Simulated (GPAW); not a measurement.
# Near-edge structure at the Cu L₃ edge of YCu (Pm-3m), part 3 of 3

Aim: the near-edge shape at the Cu L₃ edge of YCu (Pm-3m), and what the core hole does to it.

GPAW 26.7.0; X-ray absorption from dipole matrix elements to empty bands, plane-wave PAW LDA.

So far. Step 5 (Spectrum with XCH, Cu atom 2): The total-energy difference is 937.87 eV. Two terms are added: -2.03 eV, since the hole is spin-paired here and a spin-polarised one costs that much less in the free atom (computed apart); −6.53 eV, a third of the tabulated L₂–L₃ splitting, since the scalar-relativistic hole is their mean. The photon energy is then 929.30 eV. The tabulated edge of the element is 932.7 eV. The functional leaves an error of a few eV in such absolute values.

## (8) Spectrum with XCH, Cu atom 2

A smaller cell brings the holes closer; here they are 3.5 Å apart.

Changed against the first core-hole run: supercell atoms from 8 to 2; the field's mesh follows (5×5×5 to 7×7×7).

The input, xas.py:

```python
import numpy as np
from ase import Atoms
from ase.parallel import parprint, paropen
from gpaw import GPAW, PW, FermiDirac, Mixer, MixerDif, setup_paths
from gpaw.test import gen
setup_paths.insert(0, '.')
gen('Cu', name='fch2p', xcname='LDA', corehole=(2, 1, 1), write_xml=True)
from gpaw.mpi import world
world.barrier()

atoms = Atoms('YCu',
    cell=[[3.45811539, 0, 0],
     [0, 3.45811539, 0],
     [0, 0, 3.45811539]],
    scaled_positions=[[0, 0, 0],
     [0.5, 0.5, 0.5]],
    pbc=True)
atoms.calc = calc = GPAW(legacy_gpaw=True, mode=PW(430, force_complex_dtype=True), xc='LDA', setups={1: 'fch2p'},
    kpts={'size': (7, 7, 7), 'gamma': True}, occupations=FermiDirac(0.1),
    charge=-1, mixer=Mixer(0.1, 5, 50), maxiter=150,
    convergence={'density': 0.0001, 'eigenstates': 1e-6}, txt='scf.txt')
energy = atoms.get_potential_energy() + calc.get_reference_energy()
ef = calc.get_fermi_level()
out = dict(energy=energy, fermi=ef, forces=atoms.get_forces().tolist())
parprint(f'all-electron energy {energy:.4f} eV, Fermi level {ef:.4f} eV')
ev = np.array([[calc.get_eigenvalues(k, s) for k in range(len(calc.get_ibz_k_points()))] for s in range(calc.get_number_of_spins())])
out['homo'], out['lumo'], out['counts'] = ev[ev < ef].max(), ev[ev > ef].min(), sorted(set((ev < ef).sum((0, 2)).tolist()))
out['filled'] = (ev[:, 0] < ef).sum(1).tolist()

from ase.units import Ha
from gpaw.xas import dipole_matrix_elements
nb = int(calc.get_number_of_electrons() / 2) + 33
top = nb
nscf = calc.fixed_density(kpts={'size': (9, 9, 9), 'gamma': True},
    convergence={'eigenstates': 1.0}, txt='nscf.txt')
nscf.diagonalize_full_hamiltonian(nbands=nb)
cell = atoms.cell.array
ops = [cell.T @ U.T @ np.linalg.inv(cell.T) for U in nscf.wfs.kd.symmetry.op_scc]
E = np.arange(-6, 34, 0.1)
fwhm = np.interp(E, [4, 25], [0.9, 3.5])
Y, X, zero, highest = 0, 0, 1e9, 1e9
for spin in range(nscf.get_number_of_spins()):
    wfs = nscf.wfs
    mine = wfs.bd.get_slice()  # this rank's bands
    A = dipole_matrix_elements(wfs.setups[1])
    eps = np.zeros((wfs.kd.nibzkpts, nb))
    d = np.zeros((3, A.shape[1], wfs.kd.nibzkpts, nb), complex)
    for kpt in wfs.kpt_u:
        if kpt.s == spin and 1 in kpt.P_ani:
            eps[kpt.k, mine] = kpt.eps_n * Ha
            d[:, :, kpt.k, mine] = (kpt.weight * wfs.nspins / 2) ** 0.5 * np.inner(A, kpt.P_ani[1])
    world.sum(eps)
    world.sum(d)
    T = np.einsum('amkn,bmkn->abkn', d, d.conj()).real
    T = sum(np.einsum('ai,ijkn,bj->abkn', R, T, R) for R in ops) / len(ops)
    empty = eps > ef
    zero, highest = min(zero, eps[empty].min()), min(highest, eps[:, top - 1].min())
    lines = [(eps, T, empty)] if spin == 0 else lines + [(eps, T, empty)]
for eps, T, empty in lines:
    f = np.einsum('aakn->akn', T).reshape(3, -1)
    x = eps.ravel() - zero
    w = np.interp(x, E, fwhm) / 2.35482
    g = np.exp(-0.5 * ((E[:, None] - x) / w) ** 2) / (w * (2 * np.pi) ** 0.5)
    Y = Y + (f * empty.ravel()) @ g.T
    X = X + (f * ~empty.ravel()) @ g.T
out.update(E=E.round(2).tolist(), xas=Y.tolist(), xes=X.tolist(), zero=zero, valid=highest - zero, nk=len(eps), nb=nb)
for i in range(0, len(E), 10):
    parprint(f'{E[i]:7.2f}', *(f'{v:10.3e}' for v in Y[:, i]))
import json
with paropen('out.json', 'w') as f:
    json.dump(out, f)
```

Launch:

```console
$ OMP_NUM_THREADS=1 mpirun -n 4 gpaw python xas.py
```

Numbers of over 12 decimals in the logs are rounded to 6 here.

What it wrote:

```text
Input parameters:
  charge: -1
  convergence: {density: 0.0001,
                eigenstates: 1e-06}
  kpts: {gamma: True,
         size: (7, 7, 7)}
  maxiter: 150
  mixer: {backend: pulay,
          beta: 0.1,
          method: separate,
          nmaxold: 5,
          weight: 50}
  mode: {ecut: 430.0,
         force_complex_dtype: True,
         name: pw}
  occupations: {fixmagmom: False,
[...]
*d    :     0.235492
--------------------------------

Diagonalizing with gridspacing h=0.050

state   all-electron     PAW
-------------------------------
4s:      -0.509468    -0.509609
4p:      -0.289416    -0.289516
3d:      -0.764508    -0.764965
*f:                   -0.018941
-------------------------------
all-electron energy -136011.3782 eV, Fermi level 7.6786 eV
[...]
32.00  4.992e-05  4.992e-05  4.992e-05
  33.00  4.912e-05  4.912e-05  4.912e-05
[key lines of the parts left out:]
Converged after 18 iterations.
Dipole moment: (-0.000000, -0.000000, -0.000000) |e|*Ang
Free energy:    -17.479213
Fermi level: 7.67864
```

It took 18 s on 4 MPI ranks of Intel Xeon Platinum 8488C (Sapphire Rapids), shared host; peak memory 0.25 GiB; 72 s of CPU time.

These settings depart from the first run's and aren't meant as converged.

Against the first run the r.m.s. difference is 6 %. The highest intensity below 24 eV goes from 3.2 eV (1.42) to 3.2 eV (1.51).

| E (eV) | first run | this run |
| --- | --- | --- |
| -2.0 | 0.00 | 0.00 |
| -0.5 | 0.11 | 0.11 |
| 1.0 | 0.61 | 0.58 |
| 2.5 | 1.00 | 0.93 |
| 4.0 | 0.77 | 0.78 |
| 5.5 | 0.39 | 0.28 |
| 7.0 | 0.50 | 0.57 |
| 8.5 | 0.99 | 1.14 |
| 10.0 | 1.25 | 1.14 |
| 11.5 | 1.22 | 1.15 |
| 13.0 | 1.11 | 1.10 |
| 14.5 | 1.11 | 1.17 |
| 16.0 | 1.17 | 1.15 |
| 17.5 | 1.20 | 1.30 |
| 19.0 | 1.39 | 1.40 |
| 20.5 | 1.21 | 1.16 |
| 22.0 | 1.08 | 1.08 |
| 23.5 | 1.07 | 1.09 |
| 25.0 | 1.08 | 1.11 |
| 26.5 | 1.15 | 1.18 |
| 28.0 | 1.24 | 1.25 |
| 29.5 | 1.23 | 1.22 |
| 31.0 | 1.13 | 1.12 |

## (9) With and without the hole

Both curves are counted from their own zero, so only the shift of weight within the empty states shows.

| E (eV) | no hole | XCH |
| --- | --- | --- |
| -2.0 | 0.00 | 0.00 |
| -1.0 | 0.01 | 0.01 |
| 0.0 | 1.44 | 0.58 |
| 1.0 | 1.60 | 0.61 |
| 2.0 | 1.21 | 0.89 |
| 3.0 | 1.65 | 1.35 |
| 4.0 | 1.43 | 0.77 |
| 5.0 | 0.52 | 0.44 |
| 6.0 | 0.31 | 0.40 |
| 7.0 | 0.46 | 0.50 |
| 8.0 | 0.61 | 0.73 |
| 9.0 | 0.94 | 1.20 |
| 10.0 | 1.12 | 1.25 |
| 11.0 | 1.01 | 1.21 |
| 12.0 | 0.97 | 1.22 |
| 13.0 | 0.90 | 1.11 |
| 14.0 | 0.82 | 1.07 |
| 15.0 | 0.88 | 1.17 |
| 16.0 | 0.94 | 1.17 |
| 17.0 | 0.89 | 1.14 |
| 18.0 | 0.94 | 1.28 |
| 19.0 | 1.04 | 1.39 |
| 20.0 | 1.01 | 1.30 |
| 21.0 | 0.89 | 1.14 |
| 22.0 | 0.82 | 1.08 |
| 23.0 | 0.80 | 1.07 |
| 24.0 | 0.78 | 1.06 |
| 25.0 | 0.78 | 1.08 |
| 26.0 | 0.80 | 1.12 |
| 27.0 | 0.83 | 1.18 |
| 28.0 | 0.88 | 1.24 |
| 29.0 | 0.90 | 1.25 |
| 30.0 | 0.88 | 1.20 |
| 31.0 | 0.83 | 1.13 |
| 32.0 | 0.78 | 1.07 |

With each curve scaled to its own mean, the area from −2 to 6 eV with the hole is 4.9 against 8.2, and the centre of weight from −1 to 20 eV moves by +2.0 eV (first and strongest maxima below 20 eV: 0.5 eV (2.61), 3.5 eV (2.14) and 9.9 eV (1.12) without the hole, 0.4 eV (0.80), 3.2 eV (1.42), 9.6 eV (1.26) and 19.0 eV (1.39) with it): the near-edge weight falls against the higher-lying part.

## (10) What came out

* absorber and edge: Cu L₃, atom 2 of the ground-state input (counted from 1)
* surroundings: 8 Y at 2.99 Å and 6 Cu at 3.46 Å (cube and octahedron, as in bcc, site symmetry m-3m)
* highest intensity below 24 eV: 3.2 eV above the zero, height 1.42
* photon energy of the zero, with the added terms: 929.3 eV (raw 937.9 eV; uncertain by a few eV)

In words: The Cu L₃ edge of atom 2, with 8 Y at 2.99 Å and 6 Cu at 3.46 Å (cube and octahedron, as in bcc, site symmetry m-3m), has its highest intensity of the first 24 eV at 3.2 eV above the zero, near 933 eV in photon energy (uncertain by a few eV), 1.4 times the mean level of the first 20 eV (Gaussian full width 0.9 eV up to 4 eV, rising linearly to 3.5 eV at 25 eV). With each curve scaled to its own mean, the area from −2 to 6 eV with the hole is 4.9 against 8.2, and the centre of weight from −1 to 20 eV moves by +2.0 eV (first and strongest maxima below 20 eV: 0.5 eV (2.61), 3.5 eV (2.14) and 9.9 eV (1.12) without the hole, 0.4 eV (0.80), 3.2 eV (1.42), 9.6 eV (1.26) and 19.0 eV (1.39) with it): the near-edge weight falls against the higher-lying part. Changing the core hole from full to half alters the shape by 17 % r.m.s., a modest effect on the whole. A cell with holes 3.5 Å apart changes the curve by 6 % r.m.s. (6 % after the best shift). Only the L₃ part is meant: spin–orbit coupling of the core level isn't computed and the L₂ copy isn't added. The holes are only 6.0 Å apart, so the shape is probably not converged with cell size; no larger cell was run here. Lifetime broadening is put in by hand, and intensities beyond about 20 eV depend on it and on the partial waves. The structure is a computed Materials Project entry and may be a hypothetical form.

[Banner, clock and machine lines of the logs are left out without a mark of their own.]

[Logs are printed without paths, hosts, clocks, repeated set-up lines and the standing remarks that a program may print on its own settings, such as how far it seeks lower states.]

[Hosts, paths, dates, database ids (printed as entryN), source tags and the programs' standing remarks are cut or masked in the printed files.]

[Lists of maxima count a maximum above −3 eV only where it reaches 4 % of the highest in the window and stands out from its surroundings by 2 % of it (1.5 % where it reaches 55 %); shoulders and weaker maxima are passed over, and of the rest the first, up to two pre-edge ones and the few strongest are named.]
